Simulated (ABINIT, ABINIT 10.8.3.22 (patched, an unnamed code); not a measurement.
**A GW chain in ABINIT: SrCl2 (Fm-3m)**

How does a plane-wave GW calculation on SrCl2 (Fm-3m) run from the first input to the gap?

Main program and level: ABINIT 10.8.3.22 (patched build); PBE and many-body steps on it, plane waves.

Most raw output is cut from this account.

## Step 1: The starting structure

It takes space group Fm-3m (No. 225, cubic). Conventional cell: a = 6.977 Å, b = 6.977 Å, c = 6.977 Å, α = 90.00°, β = 90.00°, γ = 90.00°. Sr has 8 Cl at 3.02 Å nearest. Nearest to Cl lie 4 Sr at 3.02 Å. Farther neighbours and most contacts between anions are not listed.

The cell and positions come from the Crystallography Open Database and are kept as given unless a step says otherwise.

## Step 2: Ground state

This step: ABINIT 10.8.3.22 (patched build); DFT, PBE, plane waves, norm-conserving pseudopotentials.

The ground-state density comes first.

The input, run.abi:

```
acell 3*1.0 Angstrom
rprim 
  -0.000000000000 3.488350000000 3.488350000000
  3.488350000000 -0.000000000000 3.488350000000
  3.488350000000 3.488350000000 -0.000000000000
ntypat 2
znucl 38 17
natom 3
typat 1 2 2
xred 
  0.000000000000 0.000000000000 0.000000000000
  0.250000000000 0.250000000000 0.250000000000
  0.750000000000 0.750000000000 0.750000000000
pp_dirpath "pseudos"
pseudos "Sr.upf, Cl.upf"
ecut 28
ngkpt 6 6 6
nshiftk 1
shiftk 0 0 0
kptopt 1
chksymbreak 0
nband 17
occopt 1
tolvrs 1e-10
nstep 60
prtwf 0
optforces 0
optstress 0
indata_prefix "in"
outdata_prefix "out"
tmpdata_prefix "tmp"
```

The run is started by

```bash
$ abinit run.abi > log
```

The job ended after 33 s (1 MPI rank of Arm Neoverse V2, shared host; peak memory 0.1 GiB).

Numbers from this step:

```yaml
total_energy: -1831.5037 eV
gap: 5.343 eV
k_of_the_valence_top: 0.5, 0.5, 0
k_of_the_conduction_bottom: 0, 0, 0
least_direct_gap: 5.512 eV
```

The gap is indirect, with the least direct gap 0.17 eV higher.

## Step 3: Bands along the symmetry lines

Levels along a band path, at the cheap level, show where the edges lie and whether the meshes to come will hold them.

The input, run.abi:

```
acell 3*1.0 Angstrom
rprim 
  -0.000000000000 3.488350000000 3.488350000000
  3.488350000000 -0.000000000000 3.488350000000
  3.488350000000 3.488350000000 -0.000000000000
ntypat 2
znucl 38 17
natom 3
typat 1 2 2
xred 
  0.000000000000 0.000000000000 0.000000000000
  0.250000000000 0.250000000000 0.250000000000
  0.750000000000 0.750000000000 0.750000000000
pp_dirpath "pseudos"
pseudos "Sr.upf, Cl.upf"
ecut 28
iscf -2
irdden 1
kptopt 0
nkpt 50
kpt 
  0.00000000 0.00000000 0.00000000
  0.06250000 0.00000000 0.06250000
  0.12500000 0.00000000 0.12500000
  0.18750000 0.00000000 0.18750000
  0.25000000 0.00000000 0.25000000
  0.31250000 0.00000000 0.31250000
  0.37500000 0.00000000 0.37500000
  0.43750000 0.00000000 0.43750000
  0.50000000 0.00000000 0.50000000
  0.51562500 0.03125000 0.51562500
  0.53125000 0.06250000 0.53125000
  0.54687500 0.09375000 0.54687500
  0.56250000 0.12500000 0.56250000
  0.57812500 0.15625000 0.57812500
  0.59375000 0.18750000 0.59375000
  0.60937500 0.21875000 0.60937500
  0.62500000 0.25000000 0.62500000
  0.37500000 0.37500000 0.75000000
  0.32812500 0.32812500 0.65625000
  0.28125000 0.28125000 0.56250000
  0.23437500 0.23437500 0.46875000
  0.18750000 0.18750000 0.37500000
  0.14062500 0.14062500 0.28125000
  0.09375000 0.09375000 0.18750000
  0.04687500 0.04687500 0.09375000
  0.00000000 0.00000000 0.00000000
  0.06250000 0.06250000 0.06250000
  0.12500000 0.12500000 0.12500000
  0.18750000 0.18750000 0.18750000
  0.25000000 0.25000000 0.25000000
  0.31250000 0.31250000 0.31250000
  0.37500000 0.37500000 0.37500000
  0.43750000 0.43750000 0.43750000
  0.50000000 0.50000000 0.50000000
  0.50000000 0.46875000 0.53125000
  0.50000000 0.43750000 0.56250000
  0.50000000 0.40625000 0.59375000
  0.50000000 0.37500000 0.62500000
  0.50000000 0.34375000 0.65625000
  0.50000000 0.31250000 0.68750000
  0.50000000 0.28125000 0.71875000
  0.50000000 0.25000000 0.75000000
  0.50000000 0.21875000 0.71875000
  0.50000000 0.18750000 0.68750000
  0.50000000 0.15625000 0.65625000
  0.50000000 0.12500000 0.62500000
  0.50000000 0.09375000 0.59375000
  0.50000000 0.06250000 0.56250000
  0.50000000 0.03125000 0.53125000
  0.50000000 0.00000000 0.50000000
istwfk *1
nband 19
nbdbuf 2
tolwfr 1e-08
nstep 40
prtwf 0
prtvol 0
indata_prefix "in"
outdata_prefix "out"
tmpdata_prefix "tmp"
```

The run is started by

```bash
$ abinit run.abi > log
```

The job ended after 59 s (1 MPI rank; peak memory 0.12 GiB).

Numbers from this step:

```yaml
gap: 5.343 eV
k_of_the_valence_top: 0.5, 0, 0.5
k_of_the_conduction_bottom: 0, 0, 0
least_direct_gap: 5.512 eV
```

The gap is 5.343 eV, as in the run before at this level.

The electronic bands at the labelled points (eV, zero at the top of the highest filled band):

```
    point  band 9  band 10  band 11  band 12  band 13  band 14  band 15  band 16
        Γ   -2.12    -0.33    -0.33    -0.33     5.34     6.11     6.11     8.97
  halfway   -1.72    -1.19    -0.33    -0.33     6.06     6.67     6.79     8.09
        X   -1.87    -0.40    -0.40     0.00     5.51     7.05     7.64     8.02
  halfway   -1.83    -0.48    -0.43    -0.03     5.65     7.07     7.55     7.75
        U   -1.71    -0.71    -0.53    -0.11     5.96     7.14     7.35     7.60
jump to K   -1.71    -0.71    -0.53    -0.11     5.96     7.14     7.35     7.60
  halfway   -1.43    -1.31    -0.96    -0.30     6.39     6.66     6.72     8.09
        Γ   -2.12    -0.33    -0.33    -0.33     5.34     6.11     6.11     8.97
  halfway   -1.75    -0.92    -0.64    -0.64     6.45     6.50     6.50     7.78
        L   -1.49    -1.31    -1.04    -1.04     6.73     6.73     7.53     7.85
  halfway   -1.39    -1.15    -0.55    -0.53     6.33     6.94     7.40     7.73
        W   -1.21    -1.21    -0.31    -0.10     6.24     7.02     7.23     7.23
  halfway   -1.69    -0.65    -0.36    -0.04     5.79     7.09     7.43     7.58
        X   -1.87    -0.40    -0.40     0.00     5.51     7.05     7.64     8.02
```

## Step 4: Empty states on the mesh, 2×2×2 mesh, 57 bands

The sums over transitions need many empty states on a uniform mesh; this step solves for them.

The input, run.abi:

```
acell 3*1.0 Angstrom
rprim 
  -0.000000000000 3.488350000000 3.488350000000
  3.488350000000 -0.000000000000 3.488350000000
  3.488350000000 3.488350000000 -0.000000000000
ntypat 2
znucl 38 17
natom 3
typat 1 2 2
xred 
  0.000000000000 0.000000000000 0.000000000000
  0.250000000000 0.250000000000 0.250000000000
  0.750000000000 0.750000000000 0.750000000000
pp_dirpath "pseudos"
pseudos "Sr.upf, Cl.upf"
ecut 28
ngkpt 2 2 2
nshiftk 1
shiftk 0 0 0
kptopt 1
chksymbreak 0
iscf -2
irdden 1
istwfk *1
nband 57
nbdbuf 4
tolwfr 1e-09
nstep 60
prtvol 0
indata_prefix "in"
outdata_prefix "out"
tmpdata_prefix "tmp"
```

The run is started by

```bash
$ abinit run.abi > log
```

Wall time 16 s (1 MPI rank); peak memory 0.08 GiB.

Numbers from this step:

| Quantity | Value |
| --- | --- |
| gap | 5.343 eV |
| k of the valence top | 0.5, 0.5, 0 |
| k of the conduction bottom | 0, 0, 0 |
| least direct gap | 5.512 eV |
| k points computed | 3 |
| lowest point of the top converged band, above the valence top | 30.97 eV |

On this mesh the gap is 5.343 eV.

## Step 5: Screening, 2×2×2 mesh, 53 bands, screening to 98 eV

The RPA dielectric matrix is built and inverted for each q.

This step: RPA screening on PBE, plane waves, norm-conserving pseudopotentials.

run.abi: that of step 4 with these lines changed.

```diff
@@ -21,10 +21,11 @@
 chksymbreak 0
-iscf -2
-irdden 1
 istwfk *1
-nband 57
-nbdbuf 4
-tolwfr 1e-09
-nstep 60
-prtvol 0
+occopt 1
+irdwfk 1
+optdriver 3
+nband 53
+ecuteps 3.6
+inclvkb 2
+awtr 1
+symchi 1
 indata_prefix "in"
```

The run is started by

```bash
$ abinit run.abi > log
```

Run time: 5.3 s. Hardware: 1 MPI rank; peak memory 0.16 GiB.

This step gave:

| Item | Value |
| --- | --- |
| ε∞ with local fields, on this mesh, along the program's q direction | 2.860 |
| the same without local fields | 3.368 |
| plasma frequency | 19.74 eV |
| plane waves in the screening matrix | 169 |

Local fields lower ε∞ by 15 %. On a Γ-centred mesh this coarse the value itself is usually too large, while a short band sum pulls it down.

## Step 6: Self-energy, 2×2×2 mesh, 53 bands, screening to 98 eV

The self-energy is evaluated for the states that the input lists, and the levels follow from it, in one-shot runs by the linearised quasiparticle equation.

This step: G0W0 on PBE, plane waves, norm-conserving pseudopotentials.

run.abi: that of step 5 with these lines changed.

```diff
@@ -24,8 +24,17 @@
 irdwfk 1
-optdriver 3
+optdriver 4
 nband 53
+gwcalctyp 0
+ecutsigx 28
+symsigma 1
+nkptgw 2
+kptgw 
+  0.5000000000 0.5000000000 0.0000000000
+  0.0000000000 0.0000000000 0.0000000000
+bdgw 
+  10 14
+  10 15
 ecuteps 3.6
-inclvkb 2
-awtr 1
-symchi 1
+irdscr 1
+ppmodel 1
 indata_prefix "in"
```

The run is started by

```bash
$ abinit run.abi > log
```

The job ended after 4.8 s (1 MPI rank; peak memory 0.19 GiB).

Numbers from this step:

```
G0W0 gap on the points computed              : 7.247 eV
starting gap on the mesh                     : 5.343 eV
k of the valence top                         : 0.5, 0.5, 0
k of the conduction bottom                   : 0, 0, 0
Z at the valence top                         : 0.815
Z at the conduction bottom                   : 0.866
least direct G0W0 gap on the computed points : 7.654 eV
```

The gap on the mesh goes from 5.34 eV to 7.25 eV, a correction of +1.90 eV.

Limits: finite bands, cutoff and mesh; no spin-orbit coupling; coarse k mesh. v1 is the top filled band, c1 the lowest empty one. The levels before and after the correction (eV, zero at the valence-band top of each column):

```
           conduction bottom  valence top
Kohn-Sham               5.34         0.00
     G0W0               7.25         0.00
```

```
                       level  energy (eV)
Kohn-Sham  (0.5 0.5 0) v3-v2       -0.396
Kohn-Sham     (0.5 0.5 0) v1        0.000
Kohn-Sham     (0.5 0.5 0) c1        5.512
Kohn-Sham     (0.5 0.5 0) c2        7.054
Kohn-Sham            Γ v3-v1       -0.334
Kohn-Sham               Γ c1        5.343
Kohn-Sham            Γ c2-c3        6.108
     G0W0  (0.5 0.5 0) v3-v2       -0.437
     G0W0     (0.5 0.5 0) v1        0.000
     G0W0     (0.5 0.5 0) c1        7.841
     G0W0     (0.5 0.5 0) c2       10.127
     G0W0            Γ v3-v1       -0.407
     G0W0               Γ c1        7.247
     G0W0            Γ c2-c3        8.906
```

## Step 7: Where the time went

Times are wall times on 1 MPI rank of Arm Neoverse V2, shared host, good to a factor of about two.

```
                          step   time  share  memory (GiB)
                  ground state   33 s   28 %           0.1
bands along the symmetry lines   59 s   50 %          0.12
      empty states on the mesh   16 s   14 %          0.08
                     screening  5.3 s    5 %          0.16
                   self-energy  4.8 s    4 %          0.19
```

## Step 8: Results

* PBE gap: 5.34 eV, indirect
* G0W0 gap on the mesh: 7.25 eV
* GW settings: 2×2×2 mesh, 53 bands, screening to 98 eV, Godby-Needs plasmon pole
* known limits: not at the basis limit; no spin-orbit coupling; coarse k mesh

**Reading.** G0W0 moves the gap on the mesh from 5.34 eV to 7.25 eV (+1.90 eV), with Z of 0.81 and 0.87 at the edges. Local fields lower the RPA ε∞ on this mesh from 3.37 to 2.86; a Γ-centred mesh this coarse tends to raise both, most where the direct gap is narrow, while a short band sum lowers them. Only 2 of the mesh's irreducible points were corrected, so a valley elsewhere could overtake. The dearest step here is «bands along the symmetry lines». Bands and cutoff are finite, so the gap is not at the basis limit. The miss can reach some tenths of an eV and take either sign; the mesh is an error of its own. In the G0W0 run levels were corrected at 2 k points alone, so a gap called «on the mesh» is the least over those, and an edge elsewhere would be missed. The 2×2×2 mesh is coarse for this cell, which bears on the long-range parts of exchange and screening. The many-body steps are scalar-relativistic: spin-orbit coupling is not in them.

[Paths, hosts, dates, memory and timing lines, banners, echoed tables and standing remarks are left out of the program output.]

[Logs are printed without paths, hosts, clocks, repeated set-up lines and the standing remarks that a program may print on its own settings, such as how far it seeks lower states.]

[Runs of the session that timed out or met a known fault of the program may be left out.]

[Hosts, paths, dates, database ids (printed as entryN), source tags and the programs' standing remarks are cut or masked in the printed files.]

[G0W0 gaps are taken among the corrected bands and points alone; a level outside them can change the order at an edge.]

[Where the unnamed code stands beside ABINIT at settings called matched, ABINIT's density can come from a denser mesh and the files from another edition; pairs whose starting gaps differed by over 0.03 eV were left out, so agreement reads better than it is.]
